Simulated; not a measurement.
# C_i (10-fold void) (0) in a 128-atom cell of C (Fd-3m), part 2 of 2

Wanted: the geometry of C_i (10-fold void) at charge 0 in C (Fd-3m), and the states that it brings. We take a cell of 128 host atoms with 1 C put in.

Plane-wave PAW DFT, PBEsol; relaxation and single points of a defect supercell.

So far. Step 2 (Relaxing the atoms, PBEsol): Among the atoms that came to bonding distance: C32–C129 1.28 Å (from 1.78).

### Step 3. Single point on the relaxed structure

Level of this step: plane-wave PAW DFT, PBEsol; single point of a neutral defect supercell on the structure relaxed with PBEsol.

Defect states can disperse in a cell of this size, so the energy is taken again at a 2×2×2 shifted mesh, on the relaxed structure. This run also reports how far each state near the gap is spread.

The sampling is now a 2×2×2 shifted mesh.

Input file q0.point/input.yaml:

```yaml
crystal:
  checkpoint: "../q0.relax.run"
  host: checkpoint
basis:
  ecutwfc: 420
  xc_grid: 2
hamiltonian:
  xc: pbesol
kpoints:
  mp_grid: { grid: [2, 2, 2], shift: [0.5, 0.5, 0.5] }
scf:
  occupations: { method: fermi_dirac, width: 0.01 }
  max_iter: 80
output:
  forces: true
  eigenvalues: true
  charged_corrections:
    epsilon: 5.87
    static_epsilon: 5.87
    defect_position: [0.1875, 0.6875, 0.6875]
  eigenstates: { localisation: true }
  populations: true
  band_densities: [{ bands: [v1, v1] }, { bands: [c1, c1] }]
  write_density: true
  write_potential: true
  volumetric_format: npy
checkpoint:
  read: "../q0.relax.run"
  write: "../q0.point.run"
  compress: false
  write_wavefunctions: false
  write_every: 100000
```

Launch:

```
dft run input.yaml --threads 8 --pin off --max-ram 22609MiB --backend cpu --events-out ev --progress --plain --runs-dir out
```

Numbers of over 12 decimals in the logs are rounded to 6 here.

The program printed:

```text
[...]
crystal.checkpoint: the structure is that of <dir>, a `relax` run, at its step 15: its result, under pbesol at a charge of 0 e; 129 atoms read, 0 with a starting moment; crystal.structure_sha256 for this input is
[...]
Crystal: 129 atoms, lattice volume = 718.125 Å³
Basis set: ecut = 420 eV, 14163 PW (Γ), exchange–correlation on 144×144×144 points (8 copies of the dense FFT grid, shifted against one another)
Bands: 387, of which v1, the nominal top of the filled ones, is band 258 counted from 1 (257 counted from 0)
Symmetry: 1 space group operations
[...]
k-points: 4 of 8 (time reversal used)
[...]
iter 1 solved again at ethr=5.65e-6 eV; its pass at ethr=3.10e-3 eV (dr2=2.92e-2 eV) is discarded
[...]
SCF iter   6: F=-31808.337510 eV  HF=-31808.337510 eV  |F-HF|=1.07e-8  |Δ(HF+E_count)|=   5.86e-8  Δρ=1.87e-6  dr2=2.16e-8  ethr=1.94e-11  ⟨swp⟩=13.5  Hψ=9117  notcnv=0
SCF 1 converged in 6 iterations: F = -31808.337510 eV  dr2 = 2.16e-8
[...]
SCF converged after 6 iterations
Free energy (F): -31808.337510 eV
[...]
Internal energy: -31808.337510 eV  (E = F + TS)
E sigma→0 (E₀):  -31808.337510 eV
Fermi energy:    15.670890 eV
[...]
--- Forces (eV/Å), atoms counted from 1 ---
  atom   1  C      0.01442301     0.04225691     0.03445487
  atom   2  C     -0.02793400    -0.03437593    -0.03669196
  [... 21 atoms left out ...]
  atom  24  C     -0.00977636    -0.02732444    -0.03449228
  [... 5 atoms left out ...]
  atom  30  C     -0.02959007    -0.06823231    -0.06490446
  atom  31  C     -0.04619567     0.02608303     0.09565415
  [... 22 atoms left out ...]
  atom  54  C     -0.02782176    -0.04496488    -0.03895827
  atom  55  C      0.03278982     0.02784264     0.02395530
  atom  56  C      0.00194910    -0.00960828    -0.15074851
  [... 4 atoms left out ...]
  atom  61  C      0.04449633     0.03177700     0.04392193
  atom  62  C     -0.04533138     0.07844381    -0.01851394
  atom  63  C      0.02755298    -0.13839824     0.19534000
  [... 65 atoms left out ...]
  atom 129  C     -0.00570983    -0.02795719    -0.07117799
  max |Σ_I F_I| component: 9.79e-5 eV/Å
--- Band table (eV) ---
[...]
[... further k-points left out ...]
--- Löwdin populations: 129 sites ---
  site symbol       q [e]
     0      C      3.9932
     1      C      3.9841
  [... 21 atoms left out ...]
    23      C      3.9777
  [... 5 atoms left out ...]
    29      C      3.9675
    30      C      3.9683
  [... 22 atoms left out ...]
    53      C      3.9891
    54      C      3.9932
    55      C      3.9676
  [... 4 atoms left out ...]
    60      C      3.9932
    61      C      3.9771
    62      C      3.9694
  [... 65 atoms left out ...]
   128      C      4.0166
  spilling = 0.003361 (of n_electrons = 516.000000)
--- Band densities, each state counted as filled ---
  window                                       electrons  max residual (eV)  cut levels
  bands: [v1, v1]                               2.000000             1.8e-9           0
  bands: [c1, c1]                               2.000000             2.5e-4           0
```

Run time: 67 s. Hardware: 8 threads of Arm Neoverse V2, shared host; peak memory 5.2 GiB.

The column dr2 measures how far the density is from self-consistency, as an energy; F and HF (Harris–Foulkes) agree once it is small.

Under PBEsol at a 2×2×2 shifted mesh the largest force component on this structure is 0.20 eV/Å, so it isn't at rest in these settings.

States next to the filling edge at the first k-point, on the run's own zero (eigenstates.tsv). The participation number counts the atoms that a state is spread over, of 129; bands count from 0.

```
spin  band  energy (eV)  occupation  participation  largest share on  share
both   252       12.274        2.00          123.4              C121   0.01
both   253       12.372        2.00          124.7              C104   0.01
both   254       12.822        2.00          127.0              C118   0.01
both   255       13.282        2.00          126.3              C118   0.01
both   256       13.377        2.00          127.7                C8   0.01
both   257       15.171        2.00            6.6              C129   0.27
both   258       15.992        0.00            7.5              C129   0.25
both   259       17.995        0.00          121.1               C31   0.01
both   260       18.041        0.00          122.5               C32   0.01
both   261       18.148        0.00          118.3               C14   0.01
both   262       18.186        0.00          114.8               C12   0.01
```

Under PBEsol at the first k-point of a 2×2×2 shifted mesh, the highest filled state is spread over 7 of 129 atoms, and the lowest empty one, 0.82 eV above it, is spread over 7 of 129 atoms.

Valence electrons by atom (Löwdin), nearest atoms first, with the excess over far atoms of the same element, which can also hold differences between inequivalent host sites (the log counts sites from 0):

```
atom  distance from the centre (Å)  electrons  excess
C129                          1.12      4.017   0.030
 C63                          1.48      3.969  -0.017
 C31                          1.48      3.968  -0.019
 C61                          1.59      3.993   0.006
 C55                          1.60      3.993   0.006
 C30                          1.78      3.967  -0.019
 C56                          1.80      3.968  -0.019
 C54                          1.83      3.989   0.002
```

Smooth density of the highest filled band in the ac plane at fractional y = 0.688, through the centre, with atoms of C within 0.45 Å of it.

Ten steps, logarithmic in the rise over the least value, from '0' (0.00 Å⁻³) to '9' (0.27 Å⁻³), each cell a mean:
```
1110000000000000000000000000
1344320000000000000000000000
3677630011000000000000000001
4799851232100000000000100001
3689961443200000000000110122
6467742443100000000000000124
5423311211000000000000000013
1100000012210000000000000000
0000000013320000000000000000
0000000012210000000000000000
0110000011100110000000000000
0010000000000110000000000000
0000000000000100110000000000
0000000000000000110000000000
0000000000000000011100000000
0000000000000000001110000000
0000000000000000000010000000
0000000000000000000001110000
0000000000000000000011210000
0000000000000000000000000100
0110000000000000000000012210
2322000000000000000000012320
3432100000000000000000011210
3431000000000000000000000001
```
Columns run along a (10.1 Å), rows up along c (10.1 Å). Atoms in or near the plane, at fractional coordinates: C at (0.01, 0.74), C at (0.27, 0.73).

Smooth density of the lowest empty band in the ac plane at fractional y = 0.688, through the centre, with atoms of C within 0.45 Å of it.

Ten steps, logarithmic in the rise over the least value, from '0' (0.00 Å⁻³) to '9' (0.26 Å⁻³), each cell a mean:
```
1110000000000000000000000000
3432100000000000000000000001
4677530000000000000000011111
2589963001000000000000002333
5369986222111100000000000235
4425776245311100000000000012
3311133145421000000000000002
4431000013321000000000000012
2443100000110000000000000000
0123211000000000000000000000
1211111100000100000000000000
0221000000000000000000000000
1111000000000000000000000001
1100000000000000000000000001
1110000000000000000000000001
1111000000000000000000000001
1100000000000000000000000000
1110000000000000000000000000
1221000000000000000000000000
1111000000000000000000000011
3220000000000000000000011102
2332100000000000000000012321
2122221000000000000000001343
4210111000000000000000000124
```
Columns run along a (10.1 Å), rows up along c (10.1 Å). Atoms in or near the plane, at fractional coordinates: C at (0.01, 0.74), C at (0.27, 0.73).

Electrostatic potential energy in the ac plane at fractional y = 0.688, through the centre, with atoms of C within 0.45 Å of it. With pseudopotentials it is smooth inside the atoms' cores, unlike the true potential.

Ten even steps from '0' (-18 eV) to '9' (15 eV), each cell a mean:
```
8899998657999964699997579999
9999999988999998899999889999
9999999999999999999999999999
8987899999998889999877899987
1475577568998525899852589972
0047676104899611699961069982
2037888402799865699996468997
8678999876899998899999889999
9999999999999999999999999999
8999998899999889999877999988
2589985358998535899852589985
0169996006999610699961169996
6468998535899864689996579998
9889999988999998899999889999
9999999999999999999999999999
8999998899998889999877999987
1589985258998525899841589985
1169996116999611699961179996
7579998646999864699997579999
9999999988999998899999999999
9999999999999999999999999999
7999988899998889999877999986
2699984368998525899842589973
4589995017999611699961169997
```
Columns run along a (10.1 Å; values clipped at the 3rd and 97th percentile), rows up along c (10.1 Å). Atoms in or near the plane, at fractional coordinates: C at (0.01, 0.74), C at (0.27, 0.73).

From the caveats of place-levels on the PBEsol run of this state at a 2×2×2 shifted mesh, each cut to its opening words:

- charge 0: its displacements don't fall off away from the defect: farther atoms stand 0.015 Å off the host's places

### Step 4. Results

| Property | Result |
| --- | --- |
| charge | 0 |
| total moment | none, the run has no spin polarisation |
| energy over the lowest state of this charge, uncorrected | 0.22 eV |
| energy gained in the first finished relaxation of this state as set up | 19.07 eV, from the start as set up |
| largest displacement from the places given at the start | 1.12 Å |
| neighbours of C129 | C 1.28, C 1.40, C 1.41, C 2.16, C 2.16, C 2.18, C 2.19, C 2.23, C 2.24 Å |
| highest filled state at the first k-point | spread over 7 of 129 atoms |
| lowest empty state at the first k-point | 0.82 eV above it, spread over 7 of 129 atoms |

**Reading.** At charge 0 the cell relaxes by 19.07 eV from its start (a figure that depends in part on that start) in its first finished relaxation; after the last one (PBEsol) atoms stand up to 1.12 Å from the places given at the start; at the first k-point the highest filled state is spread over 7 of 129 atoms and the lowest empty one lies 0.82 eV above it. place-levels (PBEsol) holds charge 0 at 2 μB (lowest) and 0 μB (0.22 eV over the lowest), and puts (+1/0) at 0.86 eV and (0/−1) at 5.08 eV (no change of the lowest state) above the valence top, with a gap of 4.02 eV. Another run of this charge, with another spin or start, lies 0.22 eV lower under PBEsol at a 2×2×2 shifted mesh, so this is not the ground state. The energy fell by 19.071 eV from the randomly displaced start; against the sites as typed, C129 ends farthest off, by 1.12 Å, once the mean shift is taken out. C129 ends 1.12 Å from where it was put, so the defect's name tells the start alone. Limits: PBEsol makes the gap too small and tends to spread out bound carriers; force components of up to 0.20 eV/Å remain in a run at the final settings.

[Logs are printed without paths, hosts, clocks, repeated set-up lines and the standing remarks that a program may print on its own settings, such as how far it seeks lower states.]

[Hosts, paths, dates, database ids (printed as entryN), source tags and the programs' standing remarks are cut or masked in the printed files.]

[A defect's name tells the site on which it was built; relaxed atoms can leave that site.]

[For some hosts the program warned that the k-mesh of the response run may be too coarse for force constants and the static dielectric constant; such warnings are not shown here.]
